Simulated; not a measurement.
## Cost against accuracy in the optics of SnO (model structure)

How far do the settings move the optical read-outs of SnO (model structure)? The cell was made here by substitution or stacking, whether or not such a phase is known.

Calculated with an electronic-structure code; DFT, PBE, plane-wave PAW, default files, scalar-relativistic, independent-particle optical response without local fields.

## Step 1: Set-up

The cell holds 4 atoms: 2 Sn and 2 O. Its edges and angles: a = 3.711 Å, b = 3.413 Å, c = 28.809 Å, α = 90.0°, β = 90.0°, γ = 90.0°. All S replaced by O in a single layer of SnS. Vacuum lies along c. The height across the vacuum is the one that the program set for its solve, not the one typed.

Structure file:

```cif
data_structure
_symmetry_space_group_name_H-M 'P 1'
_symmetry_Int_Tables_number 1
_cell_length_a 3.7105
_cell_length_b 3.4135
_cell_length_c 28.8092
_cell_angle_alpha 90.000
_cell_angle_beta 90.000
_cell_angle_gamma 90.000
_cell_volume 364.89
loop_
_atom_site_label
_atom_site_type_symbol
_atom_site_fract_x
_atom_site_fract_y
_atom_site_fract_z
_atom_site_occupancy
Sn1 Sn 0.00000 0.00000 0.37193 1
Sn2 Sn 0.50000 0.50000 0.28499 1
O3 O 0.09910 0.00000 0.29491 1
O4 O 0.59910 0.50000 0.36201 1
```

## Step 2: Relaxation

Spectra hang on bond lengths, so the cell is first brought to its minimum.

This step: DFT, PBE, plane-wave PAW, default files, scalar-relativistic, relaxation.

Input file input.yaml:

```yaml
crystal:
  lattice:
    - [3.71054344, 0.0, 0.0]
    - [0.0, 3.41346025, 0.0]
    - [0.0, 0.0, 18.92544]
  atoms:
    - { symbol: Sn, position: [0.0, 0.0, 0.56617041] }
    - { symbol: Sn, position: [0.5, 0.5, 0.43382959] }
    - { symbol: O, position: [0.0991, 0.0, 0.4489282] }
    - { symbol: O, position: [0.5991, 0.5, 0.5510718] }
  periodic: [true, true, false]
kpoints:
  mp_grid: { grid: [7, 8, 1] }
scf:
  occupations: { method: fermi_dirac, width: 0.05 }
hamiltonian:
  xc: pbe
  pseudopotentials: { kind: paw }
output:
  forces: true
  stress: true
relax:
  f_tol: 0.02
  max_steps: 50
  cell: {}
```

Launch:

```
$ dft run input.yaml --threads 4 --pin off --max-ram 8192MiB --backend cpu --events-out ev --progress --plain --runs-dir out
```

Numbers of over 12 decimals in the logs are rounded to 6 here.

Log:

```text
[...]
cell:  # Å, volume = 486.4737 Å³
    - [5.015185, 2.8045182240621667e-18, 0]
    - [2.5799755839098327e-18, 3.366984, 0]
    - [0, 0, 28.809216]
  atoms:
    - { symbol: Sn, position: [-0.122676, 0, 0.369008] }
    - { symbol: Sn, position: [0.377324, 0.500000, 0.287915] }
    - { symbol: O, position: [0.221776, 0, 0.326278] }
    - { symbol: O, position: [0.721776, 0.500000, 0.330645] }
[key lines of the parts left out:]
SCF converged after 7 iterations
Free energy (F): -13183.145355 eV
Fermi energy:    -3.851032 eV
P = ½ c Tr σ = 0.0058 N/m
```

Elapsed: 2.2 min, on 4 threads of Arm Neoverse V1, shared host; peak memory 0.75 GiB; 8.5 min of CPU time.

With the open boundary the program solves in a cell lengthened to 28.8 Å along the normal; volumes below are of that cell.

The steps of the relaxation (22 of 31):

| step | energy less that of the first step (eV) | largest force component (eV/Å) | volume (Å³) |
| --- | --- | --- | --- |
| 1 | 0.0000 | 1.2474 | 364.89 |
| 2 | -0.3049 | 0.9468 | 366.94 |
| 4 | -0.4516 | 0.2026 | 361.86 |
| 5 | -0.4846 | 0.0871 | 374.28 |
| 7 | -0.4979 | 0.0562 | 389.51 |
| 8 | -0.4980 | 0.0092 | 390.43 |
| 10 | -0.5277 | 0.0046 | 398.95 |
| 11 | -0.5245 | 0.0626 | 414.24 |
| 12 | -0.5243 | 0.0052 | 415.72 |
| 14 | -0.5491 | 0.0083 | 423.25 |
| 15 | -0.5449 | 0.0452 | 438.93 |
| 17 | -0.5433 | 0.0363 | 441.98 |
| 18 | -0.5429 | 0.0085 | 442.60 |
| 20 | -0.5670 | 0.0054 | 449.38 |
| 21 | -0.5633 | 0.0727 | 465.59 |
| 22 | -0.5634 | 0.0145 | 468.20 |
| 24 | -0.5602 | 0.0088 | 474.27 |
| 25 | -0.5591 | 0.0105 | 475.98 |
| 27 | -0.5575 | 0.0135 | 478.80 |
| 28* | -0.5891 | 0.0116 | 478.80 |
| 30 | -0.5906 | 0.0023 | 486.47 |
| 31* | -0.5943 | 0.0017 | 486.47 |

Relaxation steps marked * repeat the geometry before them on a plane-wave basis chosen anew for their cell, so energy and pressure can jump there. Other such steps can lie between the rows shown.

Forces are held to the 4 operations that the run works with; a distortion that breaks them can't arise in this run.

| cell as run | before | after | change |
| --- | --- | --- | --- |
| a (Å) | 3.711 | 5.015 | +35.2 % |
| b (Å) | 3.413 | 3.367 | -1.4 % |

The atoms that moved most (Å, along periodic axes as changes of fractional coordinates times the final cell, across vacuum about the mean position):

| atom | dx | dy | dz | length |
| --- | --- | --- | --- | --- |
| O3 | 0.615 | 0.000 | 0.904 | 1.093 |
| O4 | 0.615 | 0.000 | -0.904 | 1.093 |
| Sn2 | -0.615 | 0.000 | 0.084 | 0.621 |
| Sn1 | -0.615 | 0.000 | -0.084 | 0.621 |

The relaxed structure:

```xyz
4
Lattice="5.0152 0.0000 0.0000 0.0000 3.3670 0.0000 0.0000 0.0000 28.8092" Properties=species:S:1:pos:R:3
Sn   -0.6152    0.0000   10.6308
Sn    1.8924    1.6835    8.2946
O     1.1122    0.0000    9.3998
O     3.6198    1.6835    9.5256
```

The relaxation ends with a largest force component of 0.0017 eV/Å.

## Step 3: Spectrum

The spectrum is a sum over vertical transitions between filled and empty bands at the fixed density, so many empty bands are needed.

This step: DFT, PBE, plane-wave PAW, default files, scalar-relativistic, independent-particle optical response without local fields.

Input file input.yaml:

```yaml
crystal:
  lattice:
    - [5.0151850966, 0.0, 0.0]
    - [0.0, 3.3669835417, 0.0]
    - [0.0, 0.0, 17.34]
  atoms:
    - { symbol: Sn, position: [-0.1226759027, 0.0, 0.5673655203] }
    - { symbol: Sn, position: [0.3773240973, 0.5, 0.4326344797] }
    - { symbol: O, position: [0.2217759027, 0.0, 0.4963726039] }
    - { symbol: O, position: [0.7217759027, 0.5, 0.5036273961] }
kpoints:
  mp_grid: { grid: [6, 8, 1] }
scf:
  occupations: { method: fixed }
hamiltonian:
  xc: pbe
  pseudopotentials: { kind: paw }
output:
  optics:
    e_range: [0, 12]
    de: 0.05
    sigma: 0.05
    nscf_kmesh: { grid: [10, 14, 1] }
    bands: { spectra_wanted_up_to: 12 }
```

Log:

```text
[...]
Crystal: 4 atoms, lattice volume = 292.804 Å³
Basis set: ecut = 420 eV, 5739 PW (Γ)
Bands: 24, of which v1, the nominal top of the filled ones, is band 20 counted from 1 (19 counted from 0)
[...]
k-points: 20 of 48 (time reversal used)
[...]
SCF 1 converged in 9 iterations: F = -13183.145329 eV  dr2 = 6.37e-12
[...]
SCF converged after 9 iterations
Free energy (F): -13183.145329 eV
[...]
Fermi energy:    -1.862581 eV
[...]
(head of the table of spectra)
# eps_inf(xx yy zz) = 2.306182 2.724582 2.126468
# eps_inf_bands = all
# eps_inf_summed_bands(xx yy zz) = 2.246097 2.664553 2.061178
# eps_inf_completed(xx yy zz) = 2.306182 2.724582 2.126468
# k_sum = mesh_cells
# eps2_relative_error = 0.0007
# eps_inf_relative_error = 0.0040
# f_sum_n_eff(xx yy zz) = 15.196729 15.376355 14.563184 of n_electrons = 40.000000
# f_sum_n_eff_momentum_only(xx yy zz) = 12.967018 13.105697 12.564170
# n_bands = 60
# n_bands_set_by = photon_energy
# valid_up_to_ev = 16.251809
# evaluated_top_ev = 39.900000
# all_electron_strengths = true
# band_completion = completed
# lanczos_steps = 10
# wanted_up_to_ev = 12.000000
# change_inside_cells = 0.0010 (estimated)
```

Wall time 74 s (4 threads); peak memory 1.4 GiB; 4.8 min of CPU time.

Read-outs, printed or worked out from the files:

```
static polarisability along x                         : 1.802 Å
onset (0.5 % absorbance, or the direct gap if higher) : 2.986 eV
strongest absorbance peak                             : 6.612 eV
peak absorbance                                       : 11.45 %
least direct gap on the mesh                          : 2.819 eV
bands summed                                          : 60
spectra valid up to                                   : 16.25 eV
program's estimate of the k-sum error in Im epsilon   : 0.07 %
electrons in the f-sum                                : 15.20
```

The absorbance of the free sheet has structure finer than the step of the table below, so its rows give means over 0.25 eV, whole bins alone (the curve runs from 0 to 12 eV). Peaks (eV: height): E ∥ x 4.350: 10.3, 4.900: 6.73, 6.600: 11.4, 8.750: 7.58, 10.700: 7.13; E ∥ y 3.550: 17.6, 5.700: 10.3, 6.600: 9.47, 8.200: 7.06, 9.350: 8.57, 10.350: 6.13.

The absorbance of the free sheet by photon energy; means over each step:

| photon energy (eV) | E ∥ x (%) | E ∥ y (%) |
| --- | --- | --- |
| 2.75 | 2.3e-5 | 9.7e-5 |
| 3.00 | 1.20 | 4.61 |
| 3.25 | 5.22 | 12.1 |
| 3.50 | 7.21 | 15.4 |
| 3.75 | 6.59 | 10.6 |
| 4.00 | 6.66 | 7.63 |
| 4.25 | 8.74 | 6.69 |
| 4.50 | 6.61 | 4.18 |
| 4.75 | 6.18 | 3.78 |
| 5.00 | 6.33 | 3.57 |
| 5.25 | 6.43 | 5.56 |
| 5.50 | 6.03 | 7.60 |
| 5.75 | 5.55 | 8.73 |
| 6.00 | 4.36 | 5.65 |
| 6.25 | 3.85 | 6.99 |
| 6.50 | 7.25 | 7.78 |
| 6.75 | 9.46 | 8.39 |
| 7.00 | 8.54 | 8.98 |
| 7.25 | 6.06 | 7.88 |
| 7.50 | 4.43 | 5.82 |
| 7.75 | 2.40 | 4.55 |
| 8.00 | 2.45 | 4.82 |
| 8.25 | 2.82 | 5.45 |
| 8.50 | 3.80 | 4.39 |
| 8.75 | 7.17 | 6.34 |
| 9.00 | 5.93 | 6.43 |
| 9.25 | 4.49 | 7.99 |
| 9.50 | 4.42 | 7.70 |
| 9.75 | 4.32 | 5.46 |
| 10.00 | 5.08 | 4.34 |
| 10.25 | 5.58 | 5.57 |
| 10.50 | 5.61 | 4.44 |
| 10.75 | 6.56 | 4.58 |
| 11.00 | 5.60 | 4.19 |
| 11.25 | 5.43 | 4.07 |
| 11.50 | 5.29 | 4.34 |
| 11.75 | 5.22 | 3.57 |

## Step 4: Functional r2SCAN

r2SCAN is a meta-GGA; through the kinetic-energy density it tends to open gaps somewhat over a GGA.

This step: DFT, r2SCAN, plane-wave PAW, default files, scalar-relativistic, independent-particle optical response without local fields.

input.yaml: that of step 3 with these lines changed.

```diff
@@ -15,3 +15,3 @@
 hamiltonian:
-  xc: pbe
+  xc: r2scan
   pseudopotentials: { kind: paw }
```

Log:

```text
[...]
Crystal: 4 atoms, lattice volume = 292.804 Å³
Basis set: ecut = 500 eV, 7385 PW (Γ), exchange–correlation on 160×100×512 points (64 copies of the dense FFT grid, shifted against one another)
Bands: 24, of which v1, the nominal top of the filled ones, is band 20 counted from 1 (19 counted from 0)
[...]
k-points: 20 of 48 (time reversal used)
[...]
SCF 1 converged in 10 iterations: F = -13214.243221 eV  dr2 = 4.44e-12
[...]
SCF converged after 10 iterations
Free energy (F): -13214.243221 eV
[...]
Fermi energy:    -2.141994 eV
[...]
(head of the table of spectra)
# eps_inf(xx yy zz) = 2.157323 2.519358 1.981973
# eps_inf_bands = all
# eps_inf_summed_bands(xx yy zz) = 2.097228 2.459498 1.916429
# eps_inf_completed(xx yy zz) = 2.157323 2.519358 1.981973
# k_sum = mesh_cells
# eps2_relative_error = 0.0008
# eps_inf_relative_error = 0.0041
# f_sum_n_eff(xx yy zz) = 15.502947 15.713283 14.799396 of n_electrons = 40.000000
# f_sum_n_eff_momentum_only(xx yy zz) = 12.112056 12.268232 11.649477
# n_bands = 58
# n_bands_set_by = photon_energy
# valid_up_to_ev = 16.495559
# evaluated_top_ev = 40.950000
# all_electron_strengths = true
# band_completion = completed
# lanczos_steps = 11
# wanted_up_to_ev = 12.000000
# change_inside_cells = 0.0008 (estimated)
```

Elapsed: 2.7 min, on 4 threads; peak memory 2 GiB.

This step gave:

```
static polarisability along x                         : 1.597 Å
onset (0.5 % absorbance, or the direct gap if higher) : 3.316 eV
strongest absorbance peak                             : 7.240 eV
peak absorbance                                       : 10.81 %
least direct gap on the mesh                          : 3.141 eV
bands summed                                          : 58
spectra valid up to                                   : 16.50 eV
program's estimate of the k-sum error in Im epsilon   : 0.08 %
electrons in the f-sum                                : 15.50
```

The absorbance of the free sheet, E ∥ x has structure finer than the step of the table below, so its rows give means over 0.25 eV, whole bins alone (the curve runs from 0 to 12 eV). Peaks (eV: height): base run 4.350: 10.3, 4.900: 6.73, 6.600: 11.4, 8.750: 7.58, 10.700: 7.13; functional r2SCAN 3.750: 8.52, 4.700: 9.86, 5.400: 7.21, 6.000: 7.96, 7.250: 10.8, 9.150: 7.31, 11.200: 6.73.

The runs together, line E ∥ x. The absorbance of the free sheet, E ∥ x by photon energy; means over each step:

| photon energy (eV) | base run (%) | functional r2SCAN (%) |
| --- | --- | --- |
| 2.75 | 2.3e-5 | 0 |
| 3.00 | 1.20 | 0 |
| 3.25 | 5.22 | 0.347 |
| 3.50 | 7.21 | 2.94 |
| 3.75 | 6.59 | 7.23 |
| 4.00 | 6.66 | 7.05 |
| 4.25 | 8.74 | 6.85 |
| 4.50 | 6.61 | 7.42 |
| 4.75 | 6.18 | 7.94 |
| 5.00 | 6.33 | 5.32 |
| 5.25 | 6.43 | 6.56 |
| 5.50 | 6.03 | 6.60 |
| 5.75 | 5.55 | 6.06 |
| 6.00 | 4.36 | 7.40 |
| 6.25 | 3.85 | 5.44 |
| 6.50 | 7.25 | 4.22 |
| 6.75 | 9.46 | 4.01 |
| 7.00 | 8.54 | 5.71 |
| 7.25 | 6.06 | 9.56 |
| 7.50 | 4.43 | 8.93 |
| 7.75 | 2.40 | 6.07 |
| 8.00 | 2.45 | 4.57 |
| 8.25 | 2.82 | 3.01 |
| 8.50 | 3.80 | 2.00 |
| 8.75 | 7.17 | 2.37 |
| 9.00 | 5.93 | 4.05 |
| 9.25 | 4.49 | 6.78 |
| 9.50 | 4.42 | 6.46 |
| 9.75 | 4.32 | 5.17 |
| 10.00 | 5.08 | 4.70 |
| 10.25 | 5.58 | 3.97 |
| 10.50 | 5.61 | 4.16 |
| 10.75 | 6.56 | 4.75 |
| 11.00 | 5.60 | 5.28 |
| 11.25 | 5.43 | 6.29 |
| 11.50 | 5.29 | 6.13 |
| 11.75 | 5.22 | 5.65 |

The static polarisability goes from 1.80 to 1.60 Å, the least direct gap goes from 2.82 to 3.14 eV, the onset goes from 2.99 to 3.32 eV and the strongest peak goes from 6.61 to 7.24 eV, at 2.2 times the base run's time.

## Step 5: Functional PBEsol

The cell stays as it is, so only the potential changes with the functional.

This step: DFT, PBEsol, plane-wave PAW, default files, scalar-relativistic, independent-particle optical response without local fields.

input.yaml: that of step 4 with these lines changed.

```diff
@@ -15,3 +15,3 @@
 hamiltonian:
-  xc: r2scan
+  xc: pbesol
   pseudopotentials: { kind: paw }
```

Log:

```text
[...]
Crystal: 4 atoms, lattice volume = 292.804 Å³
Basis set: ecut = 420 eV, 5739 PW (Γ)
Bands: 24, of which v1, the nominal top of the filled ones, is band 20 counted from 1 (19 counted from 0)
[...]
k-points: 20 of 48 (time reversal used)
[...]
SCF 1 converged in 10 iterations: F = -13020.849817 eV  dr2 = 2.94e-12
[...]
SCF converged after 10 iterations
Free energy (F): -13020.849817 eV
[...]
Fermi energy:    -1.937164 eV
[...]
(head of the table of spectra)
# eps_inf(xx yy zz) = 2.325786 2.754098 2.129404
# eps_inf_bands = all
# eps_inf_summed_bands(xx yy zz) = 2.266195 2.694479 2.064581
# eps_inf_completed(xx yy zz) = 2.325786 2.754098 2.129404
# k_sum = mesh_cells
# eps2_relative_error = 0.0006
# eps_inf_relative_error = 0.0040
# f_sum_n_eff(xx yy zz) = 15.333936 15.509081 14.697733 of n_electrons = 40.000000
# f_sum_n_eff_momentum_only(xx yy zz) = 13.087055 13.219133 12.685455
# n_bands = 60
# n_bands_set_by = photon_energy
# valid_up_to_ev = 16.320721
# evaluated_top_ev = 39.900000
# all_electron_strengths = true
# band_completion = completed
# lanczos_steps = 10
# wanted_up_to_ev = 12.000000
# change_inside_cells = 0.0010 (estimated)
```

Elapsed: 75 s, on 4 threads; peak memory 1.4 GiB; 4.9 min of CPU time.

Numbers from this step:

```
static polarisability along x                         : 1.829 Å
onset (0.5 % absorbance, or the direct gap if higher) : 2.957 eV
strongest absorbance peak                             : 6.621 eV
peak absorbance                                       : 11.26 %
least direct gap on the mesh                          : 2.776 eV
bands summed                                          : 60
spectra valid up to                                   : 16.32 eV
program's estimate of the k-sum error in Im epsilon   : 0.06 %
electrons in the f-sum                                : 15.33
```

The absorbance of the free sheet, E ∥ x has structure finer than the step of the table below, so its rows give means over 0.5 eV, whole bins alone (the curve runs from 0 to 12 eV). Peaks (eV: height): base run 4.35: 10.3, 4.90: 6.73, 6.60: 11.4, 8.75: 7.58, 10.70: 7.13; functional PBEsol 4.30: 10.5, 6.60: 11.2, 8.70: 8.05, 10.70: 7.05.

The runs together, line E ∥ x. Absorbance of the free sheet, E ∥ x against photon energy; means over each step:

| photon energy (eV) | base run (%) | functional PBEsol (%) |
| --- | --- | --- |
| 2.5 | 0 | 0 |
| 3.0 | 1.46 | 2.06 |
| 3.5 | 7.02 | 6.77 |
| 4.0 | 6.89 | 6.85 |
| 4.5 | 7.26 | 7.31 |
| 5.0 | 6.35 | 6.20 |
| 5.5 | 6.18 | 6.28 |
| 6.0 | 4.34 | 4.37 |
| 6.5 | 7.13 | 7.19 |
| 7.0 | 8.10 | 8.22 |
| 7.5 | 4.30 | 4.40 |
| 8.0 | 2.45 | 2.36 |
| 8.5 | 4.45 | 4.49 |
| 9.0 | 5.86 | 5.97 |
| 9.5 | 4.39 | 4.45 |
| 10.0 | 4.97 | 4.98 |
| 10.5 | 5.96 | 6.04 |
| 11.0 | 5.73 | 5.99 |
| 11.5 | 5.28 | 5.48 |

The static polarisability goes from 1.80 to 1.83 Å, the least direct gap goes from 2.82 to 2.78 eV, the onset goes from 2.99 to 2.96 eV and the strongest peak hardly moves (6.612 to 6.621 eV), at about the same cost.

## Step 6: Cost and result

Times are for 4 threads of Arm Neoverse V1, shared host. The series side by side:

| no. | run | static polarisability along x (Å) | least direct gap on the mesh (eV) | onset (0.5 % absorbance, or the direct gap if higher) (eV) | strongest absorbance peak (eV) | time | memory (GiB) |
| --- | --- | --- | --- | --- | --- | --- | --- |
| 1 | spectrum | 1.802 | 2.819 | 2.986 | 6.612 | 74 s | 1.4 |
| 2 | functional r2SCAN | 1.597 | 3.141 | 3.316 | 7.240 | 2.7 min | 2.0 |
| 3 | functional PBEsol | 1.829 | 2.776 | 2.957 | 6.621 | 75 s | 1.4 |

## Step 7: Summary of results

- static polarisability along x: 1.80 Å
- onset (0.5 % absorbance, or the direct gap if higher): 2.99 eV
- strongest absorbance peak: 6.61 eV
- peak absorbance: 11.4 %

What this shows: The static polarisability moves most in “functional r2SCAN” (-11 %) and “functional PBEsol” (+2 %). In the base run the highest peak of the absorbance is 11.4 % of normally incident light, at 6.61 eV (E ∥ x, up to 12 eV). Across the runs of step 6 the static polarisability along x runs from 1.60 Å (functional r2SCAN) to 1.83 Å (functional PBEsol), while the wall time spans a factor of 2.2. Excitons and phonon-assisted transitions are missing, and so are local fields; PBE gaps are as a rule too small, which pulls the onset down and the polarisability up. In the base run ε includes the program's bounded estimate of what the bands above those summed add. Spin-orbit coupling is left out although heavy atoms are present. In the base run the cell is 17.3 Å high, and the in-plane polarisability is (ε − 1) times that height over 4π; a run in another cell uses its own height.

[Logs are printed without paths, hosts, clocks, repeated set-up lines and the standing remarks that a program may print on its own settings, such as how far it seeks lower states.]

[Hosts, paths, dates, database ids (printed as entryN), source tags and the programs' standing remarks are cut or masked in the printed files.]
